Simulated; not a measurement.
## Bilayer H-WTe2: surface electronic structure

Wanted: the bands by layer, the work function or ionisation potential, and valence spectra of bilayer H-WTe2.

Program: an electronic-structure code. Level of theory: DFT, PBEsol, plane-wave PAW, default files, scalar-relativistic, in the first sound run; inputs show where later runs differ. Results are calculated unless marked as measured.

### Step 1. The starting structure

The structure is hexagonal, space group P6_3/mmc (No. 194). The conventional cell has a = 3.562 Å, b = 3.562 Å, c = 14.847 Å, α = 90.00°, β = 90.00°, γ = 120.00°. Nearest to W lie 6 Te at 2.73 Å. Nearest to Te lie 3 W at 2.73 Å. Farther neighbours and most contacts between anions are not listed.

### Step 2. The crystal that the slab is cut from

The crystal itself, as given and without relaxation, is the reference for what the surface changes.

Input file input.yaml:

```yaml
crystal:
  lattice:
    - [3.5615466478, 0.0, 0.0]
    - [-1.7807733239, 3.0843898738, 0.0]
    - [0.0, 0.0, 14.8472257]
  atoms:
    - { symbol: W, position: [0.6666666667, 0.3333333333, 0.75] }
    - { symbol: W, position: [0.3333333333, 0.6666666667, 0.25] }
    - { symbol: Te, position: [0.3333333333, 0.6666666667, 0.6291849] }
    - { symbol: Te, position: [0.6666666667, 0.3333333333, 0.3708151] }
    - { symbol: Te, position: [0.6666666667, 0.3333333333, 0.1291849] }
    - { symbol: Te, position: [0.3333333333, 0.6666666667, 0.8708151] }
kpoints:
  mp_grid: { grid: [6, 6, 2] }
scf:
  occupations: { method: fermi_dirac, width: 0.02 }
  n_extra_bands: 4
hamiltonian:
  xc: pbesol
  pseudopotentials: { kind: paw }
output:
  forces: true
  stress: true
```

Launch:

```bash
$ dft run input.yaml --threads 2 --pin off --max-ram 6144MiB --backend cpu --events-out ev --progress --plain --runs-dir out
```

Numbers of over 12 decimals in the logs are rounded to 6 here.

Output:

```text
scf.n_extra_bands = 4 over 46 filled bands (N_el = 92.0): the run solves 50 bands
Engine: dft, aarch64-unknown-linux-gnu
Pseudopotentials: kind: paw
Pseudopotential: W, paw, valence charge 14, recommended cutoff 420 eV (normal), W.paw
Pseudopotential: Te, paw, valence charge 16, recommended cutoff 420 eV (normal), Te.paw
Functional definition: PBEsol
  exchange = pbesol_x
  correlation = pbesol_c
Crystal: 6 atoms, lattice volume = 163.100 Å³
Basis set: ecut = 420 eV, 3163 PW (Γ), exchange–correlation on 48×48×200 points (8 copies of the dense FFT grid, shifted against one another)
Bands: 50, of which v1, the nominal top of the filled ones, is band 46 counted from 1 (45 counted from 0)
Symmetry: 24 space group operations
Space group: P63/mmc (ITA 194), of the structure as read, at distance tolerance 5.5e-5 Å
k-points: 14 of 72
Non-local potential: W, projectors of the file, l = 0: 3, l = 1: 2, l = 2: 2, l = 3: 1
Non-local potential: Te, projectors of the file, l = 0: 2, l = 1: 2, l = 2: 2, l = 3: 2
PAW form: soft (Blöchl's): semilocal exchange-correlation on the pseudo side does not see the compensation charge
PAW frozen core: W, regenerated for the run's functional, and the local potential with it (the file was generated under x = pbe(κ = 0.804, μ = 0.219515), c = pbe(β = 0.066725))
PAW frozen core: Te, regenerated for the run's functional, and the local potential with it (the file was generated under x = pbe(κ = 0.804, μ = 0.219515), c = pbe(β = 0.066725))
PAW one-centre angular grid: W, 590 points (default); XC on 64 Gauss nodes
PAW one-centre angular grid: Te, 590 points (default); XC on 64 Gauss nodes
Initial density: superposition of atomic densities (neutral atoms: chi_scale 0, normalization atom), corrected by the library's trained network
Initial wavefunctions: pseudopotential atomic-orbital guess
Functional: x = pbesol(κ = 0.804, μ = 0.123457), c = pbesol(β = 0.046)
SCF iter   1: F=—  HF=-48119.619952 eV  |F-HF|=—  |Δ(HF+E_count)|=         —  Δρ=4.54e-3  dr2=2.58e-2  ethr=1.77e-3  ⟨swp⟩=6.4  Hψ=3098  notcnv=0
preconditioner: auto → Resta (q_TF=auto, 2.480 Å⁻¹)  ε∞=8.4  [insulator: Δε(μ)=0.949 eV  Ē_g=6.430 eV  σ=0.020 eV  W_gap=1.00  n_scr=52 (ndim 8)  ℏωp=17.4 eV  f_vac=0.079  D(μ)=0.00/eV (n_scr^D=0)  ε∞_Penn≈8.4]
SCF iter   2: F=—  HF=-48119.621266 eV  |F-HF|=—  |Δ(HF+E_count)|=   1.31e-3  Δρ=2.53e-3  dr2=5.37e-3  ethr=2.80e-5  ⟨swp⟩=2.5  Hψ=1138  notcnv=0
SCF iter   3: F=—  HF=-48119.622971 eV  |F-HF|=—  |Δ(HF+E_count)|=   1.71e-3  Δρ=1.01e-3  dr2=1.63e-3  ethr=5.84e-6  ⟨swp⟩=2.0  Hψ=939  notcnv=0
SCF iter   4: F=—  HF=-48119.623351 eV  |F-HF|=—  |Δ(HF+E_count)|=   3.80e-4  Δρ=1.65e-4  dr2=7.27e-5  ethr=1.77e-6  ⟨swp⟩=2.0  Hψ=892  notcnv=0
SCF iter   5: F=—  HF=-48119.623357 eV  |F-HF|=—  |Δ(HF+E_count)|=   5.27e-6  Δρ=7.18e-5  dr2=1.16e-5  ethr=7.91e-8  ⟨swp⟩=2.0  Hψ=945  notcnv=0
SCF iter   6: F=—  HF=-48119.623371 eV  |F-HF|=—  |Δ(HF+E_count)|=   1.41e-5  Δρ=1.42e-5  dr2=4.94e-7  ethr=1.26e-8  ⟨swp⟩=2.0  Hψ=928  notcnv=0
SCF iter   7: F=-48119.623371 eV  HF=-48119.623371 eV  |F-HF|=1.97e-8  |Δ(HF+E_count)|=   5.88e-7  Δρ=4.22e-6  dr2=3.91e-8  ethr=1.09e-10  ⟨swp⟩=5.1  Hψ=2455  notcnv=0
SCF 1 converged in 7 iterations: F = -48119.623371 eV  dr2 = 3.91e-8
  greatest PAW one-centre occupation: 1.000 electrons in one spin orbital (limit 2), on the W atom at site 1 (counted from 0), in its partial waves of l = 0
SCF converged after 7 iterations
Free energy (F): -48119.623371 eV
Harris-Foulkes:  -48119.623371 eV  (|F-HF|=1.97e-8)
Internal energy: -48119.623371 eV  (E = F + TS)
E sigma→0 (E₀):  -48119.623371 eV
Fermi energy:    11.769257 eV
--- Per-component energies (eV) ---
  E_band       = -1341.793784
  E_kinetic    = 1626.097221
  E_local      = -8281.712590  (includes V_loc(G=0)·N_el)
  E_nonlocal   = -1221.681634
  E_hartree    = 4604.476839
  E_xc         = -1023.836092
  E_vxc        = -894.010941  (∫ρ·V_xc dr)
  E_paw        = -35213.650763  (= ΣΔE_a)
  E_vpaw       = -1779.440112  (= ΣTr[D̂ρ^β])
  E_aug_tail   = -0.000844  (compensation charges beyond the density's cutoff)
  E_ewald      = -8611.258353
  E_core_change = 1.942845  (= ΣΔE_core)
  E_smearing   = -0.000000  (= −TS)
  E_closure    = 0.000000  (closes the sum)
  Σ components = -48119.623371   (vs F -48119.623371, Δ=0.00e0)
--- Forces (eV/Å), atoms counted from 1 ---
  atom   1  W     -0.00000000    -0.00000000     0.00000000
  atom   2  W      0.00000000     0.00000000     0.00000000
  atom   3  Te     0.00000000     0.00000000     0.05523354
  atom   4  Te     0.00000000    -0.00000000    -0.05523354
  atom   5  Te     0.00000000    -0.00000000     0.05523354
  atom   6  Te     0.00000000     0.00000000    -0.05523354
  max |Σ_I F_I| component: 6.94e-18 eV/Å
--- Stress (GPa, compression-positive) ---
       -2.997702       0.000000       0.000000
        0.000000      -2.997702       0.000000
        0.000000       0.000000      -1.368959
  P = ⅓ Tr σ = -2.4548 GPa (-24.548 kbar)
```

The job ended after 3.5 s (2 threads of Arm Neoverse V1, shared host; peak memory 0.46 GiB).

Reading the cycles: dr2 is the Hartree energy of the density residual (eV), the measure of convergence; HF is the Harris–Foulkes estimate of the energy, which meets the free energy F at convergence.

Numbers from this step:

- free energy: -48119.6234 eV
- Fermi energy: 11.77 eV
- gap by band count: 0.9418 eV
- symmetry operations: 24
- pressure: -2.455 GPa

At -2.5 GPa the cell is away from the equilibrium volume of this level: left free, it would shrink.

### Step 3. Relaxing the atoms

System of this step: Te2W. The cell holds 6 atoms: 4 Te and 2 W. Its edges and angles: a = 3.562 Å, b = 3.562 Å, c = 26.011 Å, α = 90.0°, β = 90.0°, γ = 120.0°. It derives from Te2W. How the cell was made: sheets cut from a layered crystal; 2 sheets. Regions: L1, 1 atom (1 Te); L2, 1 atom (1 W); L3, 1 atom (1 Te); rest, 3 atoms (2 Te and 1 W). Vacuum lies along c.

The cut or typed positions aren't at rest, and spectra shift with geometry, so the relaxation comes first. A dispersion term is on, which sets the spacing of the sheets.

Input file input.yaml:

```yaml
crystal:
  lattice:
    - [3.561546648, 0.0, 0.0]
    - [-1.780773324, 3.084389874, 0.0]
    - [0.0, 0.0, 26.0111509653]
  atoms:
    - { symbol: Te, position: [0.333333333, 0.666666667, 0.711662125] }
    - { symbol: W, position: [0.666666667, 0.333333333, 0.642700584] }
    - { symbol: Te, position: [0.333333333, 0.666666667, 0.573739043] }
    - { symbol: Te, position: [0.666666667, 0.333333333, 0.426260957] }
    - { symbol: W, position: [0.333333333, 0.666666667, 0.357299416] }
    - { symbol: Te, position: [0.666666667, 0.333333333, 0.288337875] }
kpoints:
  mp_grid: { grid: [6, 6, 1] }
scf:
  occupations: { method: fermi_dirac, width: 0.02 }
  n_extra_bands: 8
hamiltonian:
  xc: pbesol
  pseudopotentials: { kind: paw }
  dispersion: d3bj
output:
  forces: true
  write_potential: true
  volumetric_format: []
relax:
  f_tol: 0.03
  max_steps: 45
```

Output:

```text
[...]
Crystal: 6 atoms, lattice volume = 285.738 Å³
Basis set: ecut = 420 eV, 5529 PW (Γ), exchange–correlation on 48×48×360 points (8 copies of the dense FFT grid, shifted against one another)
Bands: 54, of which v1, the nominal top of the filled ones, is band 46 counted from 1 (45 counted from 0)
Symmetry: 12 space group operations
[...]
k-points: 7 of 36
[...]
SCF iter   1: F=—  HF=-48122.013304 eV  |F-HF|=—  |Δ(HF+E_count)|=         —  Δρ=3.61e-3  dr2=6.09e-2  ethr=1.77e-3  ⟨swp⟩=10.4  Hψ=1593  notcnv=0
[...]
SCF iter   7: F=-48122.014438 eV  HF=-48122.014438 eV  |F-HF|=3.09e-7  |Δ(HF+E_count)|=   1.76e-6  Δρ=1.31e-5  dr2=1.65e-6  ethr=2.45e-8  ⟨swp⟩=12.0  Hψ=3486  notcnv=0
SCF 1 converged in 7 iterations: F = -48122.014438 eV  dr2 = 1.65e-6
[...]
relax step   1: F+E_penalty+E_count = -48122.01443798 eV  Δ(F+E_penalty+E_count) = +0.000e0 eV  max|allowed force component| = 2.362e-1 eV/Å  Δτ_max = 0.0000 Å  (7 SCF iters, dr2 threshold 2.25e-5 eV, accepted)
[...]
iter 1 solved again at ethr=2.40e-4 eV; its pass at ethr=3.10e-3 eV (dr2=2.21e-1 eV) is discarded
[...]
SCF iter   8: F=-48122.086717 eV  HF=-48122.086718 eV  |F-HF|=1.23e-6  |Δ(HF+E_count)|=   9.67e-7  Δρ=1.09e-5  dr2=1.98e-6  ethr=3.79e-9  ⟨swp⟩=12.1  Hψ=3123  notcnv=0
SCF 2 converged in 8 iterations: F = -48122.086717 eV  dr2 = 1.98e-6
relax step   2: F+E_penalty+E_count = -48122.08671720 eV  Δ(F+E_penalty+E_count) = -7.228e-2 eV  max|allowed force component| = 3.864e-1 eV/Å  Δτ_max = 0.1931 Å  (8 SCF iters, dr2 threshold 3.49e-6 eV, accepted)
SCF iter   1: F=—  HF=-48122.223120 eV  |F-HF|=—  |Δ(HF+E_count)|=         —  Δρ=9.46e-3  dr2=2.67e-1  ethr=2.88e-3  ⟨swp⟩=6.1  Hψ=1057  notcnv=0
[...]
SCF iter   8: F=-48122.177120 eV  HF=-48122.177122 eV  |F-HF|=1.71e-6  |Δ(HF+E_count)|=   6.73e-7  Δρ=1.17e-5  dr2=2.54e-6  ethr=1.01e-8  ⟨swp⟩=12.1  Hψ=3114  notcnv=0
SCF 3 converged in 8 iterations: F = -48122.177120 eV  dr2 = 2.54e-6
relax step   3: F+E_penalty+E_count = -48122.17712036 eV  Δ(F+E_penalty+E_count) = -9.040e-2 eV  max|allowed force component| = 7.677e-2 eV/Å  Δτ_max = 0.1944 Å  (8 SCF iters, dr2 threshold 9.33e-6 eV, accepted)
[...]
relax step   4: F+E_penalty+E_count = -48122.18580156 eV  Δ(F+E_penalty+E_count) = -8.681e-3 eV  max|allowed force component| = 4.996e-2 eV/Å  Δτ_max = 0.0403 Å  (8 SCF iters, accepted)
[...]
relax step   5: F+E_penalty+E_count = -48122.18941139 eV  Δ(F+E_penalty+E_count) = -3.610e-3 eV  max|allowed force component| = 3.216e-2 eV/Å  Δτ_max = 0.0611 Å  (8 SCF iters, accepted)
SCF iter   1: F=—  HF=-48122.190107 eV  |F-HF|=—  |Δ(HF+E_count)|=         —  Δρ=7.09e-4  dr2=1.39e-3  ethr=1.55e-5  ⟨swp⟩=3.7  Hψ=738  notcnv=0  defer=19
[...]
SCF iter   7: F=-48122.189893 eV  HF=-48122.189893 eV  |F-HF|=1.23e-8  |Δ(HF+E_count)|=   5.68e-8  Δρ=1.46e-6  dr2=3.25e-8  ethr=1.09e-10  ⟨swp⟩=8.9  Hψ=2722  notcnv=0
SCF 6 converged in 7 iterations: F = -48122.189893 eV  dr2 = 3.25e-8
relax step   6: F+E_penalty+E_count = -48122.18989340 eV  Δ(F+E_penalty+E_count) = -4.820e-4 eV  max|allowed force component| = 1.944e-3 eV/Å  Δτ_max = 0.0136 Å  (7 SCF iters, accepted)
NSCF: frozen V_eff on 7 k-points
the band table was solved once a step of the walk had ended and its energy, with any forces and stress, was formed, with the checks that follow a solve (1898 applications of the Hamiltonian). They found nothing against the state; the energy, forces and stress were not computed again (output.eigenvalues in the input reference)
WARN: The output density's exchange-correlation potential varies sharply where the density is thin. Do not read a vacuum level from v_tot or v_xc, or from such a field of the output density. On a cell that repeats whose density bears no net charge and no dipole along the vacuum's axis use v_es (v_loc + v_h of the components); under efield.dipole_correction with no amplitude use v_es + v_field, which holds any externa [...]
SCF converged after 7 iterations
Free energy (F): -48122.189893 eV
[...]
Internal energy: -48122.189893 eV  (E = F + TS)
E sigma→0 (E₀):  -48122.189893 eV
Entropy (-TS):   -0.000000 eV (-0.000 meV/atom)
Fermi energy:    5.049813 eV
[...]
--- Forces (eV/Å), atoms counted from 1 ---
  atom   1  Te     0.00000000     0.00000000     0.00194386
  atom   2  W     -0.00000000    -0.00000000    -0.00059216
  atom   3  Te     0.00000000     0.00000000     0.00064190
  atom   4  Te     0.00000000    -0.00000000    -0.00064190
  atom   5  W      0.00000000     0.00000000     0.00059216
  atom   6  Te     0.00000000    -0.00000000    -0.00194386
  max |Σ_I F_I| component: 4.63e-18 eV/Å
--- Band table (eV; the first three rows and the last of 7) ---
  k-point 0: bands = [... 42 lower, 3.3786, 3.3786, 3.8153, 4.8026, 7.2756, 7.2756, 7.4308, 7.4308, ... 4 higher]
  k-point 1: bands = [... 42 lower, 3.1854, 3.5733, 3.7422, 4.1263, 6.4241, 6.5796, 6.6970, 6.8467, ... 4 higher]
  k-point 2: bands = [... 42 lower, 3.1622, 3.3045, 3.3378, 3.4560, 5.9507, 6.1174, 6.2751, 6.3238, ... 4 higher]
  k-point 6: bands = [... 42 lower, 2.5932, 2.5932, 4.1882, 4.4209, 5.3248, 5.3248, 6.0795, 6.9200, ... 4 higher]
--- Relaxed structure (6 steps of the walk, 6 accepted, 0 SCFs on fresh bases) ---
  F+E_penalty+E_count = -48122.18989340 eV   max|allowed force component| = 1.944e-3 eV/Å
  atoms:
    - { symbol: Te, position: [0.333333, 0.666667, 0.694865] }
    - { symbol: W, position: [0.666667, 0.333333, 0.626580] }
    - { symbol: Te, position: [0.333333, 0.666667, 0.558178] }
    - { symbol: Te, position: [0.666667, 0.333333, 0.441822] }
    - { symbol: W, position: [0.333333, 0.666667, 0.373420] }
    - { symbol: Te, position: [0.666667, 0.333333, 0.305135] }
```

The job ended after 18 s (2 threads; peak memory 0.58 GiB; 36 s of CPU time).

Step by step:

```
step  energy less that of the first step (eV)  largest force component (eV/Å)
   1                                   0.0000                          0.2362
   2                                  -0.0723                          0.3864
   3                                  -0.1627                          0.0768
   4                                  -0.1714                          0.0500
   5                                  -0.1750                          0.0322
   6                                  -0.1755                          0.0019
```

Forces are held to the 12 operations that the run works with; a distortion that breaks them can't arise in this run.

The atoms that moved most (Å):

```
atom     dx     dy      dz  length
 Te1  0.000  0.000  -0.437   0.437
 Te6  0.000  0.000   0.437   0.437
  W5  0.000  0.000   0.419   0.419
  W2  0.000  0.000  -0.419   0.419
 Te4  0.000  0.000   0.405   0.405
 Te3  0.000  0.000  -0.405   0.405
```

Final coordinates:

```xyz
6
Lattice="3.5615 0.0000 0.0000 -1.7808 3.0844 0.0000 0.0000 0.0000 26.0112" Properties=species:S:1:pos:R:3
Te    0.0000    2.0563   18.0742
W     1.7808    1.0281   16.2981
Te    0.0000    2.0563   14.5188
Te    1.7808    1.0281   11.4923
W     0.0000    2.0563    9.7131
Te    1.7808    1.0281    7.9369
```

A gap read on the k-mesh alone can miss the band edges.

This step gave:

- free energy: -48122.1899 eV
- Fermi energy: 5.050 eV
- symmetry operations: 12
- gap on the k-mesh: 0.5222 eV
- ionisation potential, upper face: 4.383 eV
- upper vacuum level less the lowest empty level (Kohn–Sham affinity): 3.861 eV
- ionisation potential, lower face: 4.383 eV

The relaxation ends 29 meV an atom lower, with a largest force component of 0.0019 eV/Å.

### Step 4. Bands by layer

This is the main run. States are solved along the surface zone's path and weighed by where they lie along the normal, since photoemission sees the top layers.

Input file input.yaml:

```yaml
crystal:
  lattice:
    - [3.561546648, 0.0, 0.0]
    - [-1.780773324, 3.084389874, 0.0]
    - [0.0, 0.0, 26.0111509653]
  atoms:
    - { symbol: Te, position: [0.3333333333, 0.6666666667, 0.6948652707] }
    - { symbol: W, position: [0.6666666667, 0.3333333333, 0.6265797047] }
    - { symbol: Te, position: [0.3333333333, 0.6666666667, 0.5581778784] }
    - { symbol: Te, position: [0.6666666667, 0.3333333333, 0.4418221216] }
    - { symbol: W, position: [0.3333333333, 0.6666666667, 0.3734202953] }
    - { symbol: Te, position: [0.6666666667, 0.3333333333, 0.3051347293] }
kpoints:
  mp_grid: { grid: [12, 12, 1] }
scf:
  occupations: { method: fermi_dirac, width: 0.02 }
  n_extra_bands: 9
hamiltonian:
  xc: pbesol
  pseudopotentials: { kind: paw }
output:
  forces: true
  write_potential: true
  volumetric_format: []
  efg: { contact_densities: true }
  dos:
    projected: true
    de: 0.05
    e_range: [-30, 12]
    method: { smearing: { sigma: 0.12, scheme: gaussian } }
  eigenstates:
    kpoints:
      - [0.33333333, 0.33333333, 0.0]
      - [0.31666667, 0.31666667, 0.0]
      - [0.3, 0.3, 0.0]
      - [0.28333333, 0.28333333, 0.0]
      - [0.26666667, 0.26666667, 0.0]
      - [0.25, 0.25, 0.0]
      # [... 40 more points ...]
      - [0.36666667, 0.26666667, 0.0]
      - [0.35, 0.3, 0.0]
    e_range: [-8.0, 6.0]
    unfold:
      supercell_matrix: [[1, 0, 0], [0, 1, 0], [0, 0, 1]]
      layers:
        axis: 3
        edges: [0.151355, 0.407621, 0.407721, 0.592279, 0.592379, 0.848645]
```

Output:

```text
[...]
Te, W: output.efg is read without spin–orbit coupling, which moves field gradients at and beside such atoms by some per cent and up to a factor of two; PAW files take it under magnetization.noncollinear and magnetization.spin_orbit
[...]
Crystal: 6 atoms, lattice volume = 285.738 Å³
Basis set: ecut = 420 eV, 5529 PW (Γ), exchange–correlation on 48×48×360 points (8 copies of the dense FFT grid, shifted against one another)
Bands: 55, of which v1, the nominal top of the filled ones, is band 46 counted from 1 (45 counted from 0)
Symmetry: 12 space group operations
[...]
k-points: 19 of 144
[...]
SCF iter   1: F=—  HF=-48119.549104 eV  |F-HF|=—  |Δ(HF+E_count)|=         —  Δρ=3.34e-3  dr2=2.32e-2  ethr=1.77e-3  ⟨swp⟩=11.3  Hψ=4765  notcnv=0
[...]
SCF iter   9: F=-48119.553309 eV  HF=-48119.553309 eV  |F-HF|=1.85e-9  |Δ(HF+E_count)|=   5.26e-8  Δρ=1.13e-6  dr2=1.09e-8  ethr=1.09e-10  ⟨swp⟩=17.0  Hψ=8449  notcnv=0
SCF 1 converged in 9 iterations: F = -48119.553309 eV  dr2 = 1.09e-8
[...]
SCF converged after 9 iterations
Free energy (F): -48119.553309 eV
[...]
Internal energy: -48119.553309 eV  (E = F + TS)
E sigma→0 (E₀):  -48119.553309 eV
Entropy (-TS):   -0.000000 eV (-0.000 meV/atom)
Fermi energy:    5.050489 eV
[...]
--- Forces (eV/Å), atoms counted from 1 ---
  atom   1  Te    -0.00000000     0.00000000     0.11322982
  atom   2  W      0.00000000    -0.00000000     0.08361394
  atom   3  Te    -0.00000000     0.00000000     0.05630818
  atom   4  Te     0.00000000    -0.00000000    -0.05630818
  atom   5  W      0.00000000     0.00000000    -0.08361394
  atom   6  Te     0.00000000    -0.00000000    -0.11322982
  max |Σ_I F_I| component: 6.16e-33 eV/Å
--- PAW observables at the nuclei: V_zz in 10²¹ V/m², potentials from the cell's mean, atoms counted from 1 ---
  atom   1  Te V_zz =   -19.085756   η = 0.0000   by run symmetry: allowed
            electrostatic potential = -8643.139834 V   contact ρ = 1466654.076619 e/Å³
  atom   2  W  V_zz =   -21.662093   η = 0.0000   by run symmetry: allowed
            electrostatic potential = -14798.472069 V   contact ρ = 8810828.725999 e/Å³
  atom   3  Te V_zz =   -14.755165   η = 0.0000   by run symmetry: allowed
            electrostatic potential = -8643.106412 V   contact ρ = 1466657.274088 e/Å³
  atom   4  Te V_zz =   -14.755165   η = 0.0000   by run symmetry: allowed
            electrostatic potential = -8643.106412 V   contact ρ = 1466657.274088 e/Å³
  atom   5  W  V_zz =   -21.662093   η = 0.0000   by run symmetry: allowed
            electrostatic potential = -14798.472069 V   contact ρ = 8810828.725999 e/Å³
  atom   6  Te V_zz =   -19.085756   η = 0.0000   by run symmetry: allowed
            electrostatic potential = -8643.139834 V   contact ρ = 1466654.076619 e/Å³
--- Band table (eV; the first three rows and the last of 19) ---
  k-point 0: bands = [... 42 lower, 3.3787, 3.3787, 3.8162, 4.8035, 7.2753, 7.2753, 7.4305, 7.4305, ... 5 higher]
  k-point 1: bands = [... 42 lower, 3.3560, 3.5779, 3.8205, 4.6480, 7.0188, 7.0920, 7.2159, 7.2328, ... 5 higher]
  k-point 2: bands = [... 42 lower, 3.1854, 3.5733, 3.7427, 4.1263, 6.4229, 6.5789, 6.6968, 6.8454, ... 5 higher]
  k-point 18: bands = [... 42 lower, 2.5930, 2.5930, 4.1859, 4.4186, 5.3251, 5.3251, 6.0791, 6.9196, ... 5 higher]
```

Run time: 28 s. Hardware: 2 threads; peak memory 0.82 GiB; 55 s of CPU time.

This step gave:

```
free energy                                    : -48119.5533 eV
gap on the k-mesh                              : 0.5216 eV
zero of energy                                 : valence-band maximum
share of occupied states in no projected shell : 0.0133 of the occupied states in the window
ionisation potential, upper face               : 4.382 eV
ionisation potential, lower face               : 4.382 eV
```

(Part 1 of 3 ends here.)

[Logs are printed without paths, hosts, clocks, repeated set-up lines and the standing remarks that a program may print on its own settings, such as how far it seeks lower states.]

[Hosts, paths, dates, database ids (printed as entryN), source tags and the programs' standing remarks are cut or masked in the printed files.]

[Maps of the electrostatic potential energy from the program leave out the sawtooth potential of an applied field or a dipole correction, so their vacuum need not be flat; work functions include it.]
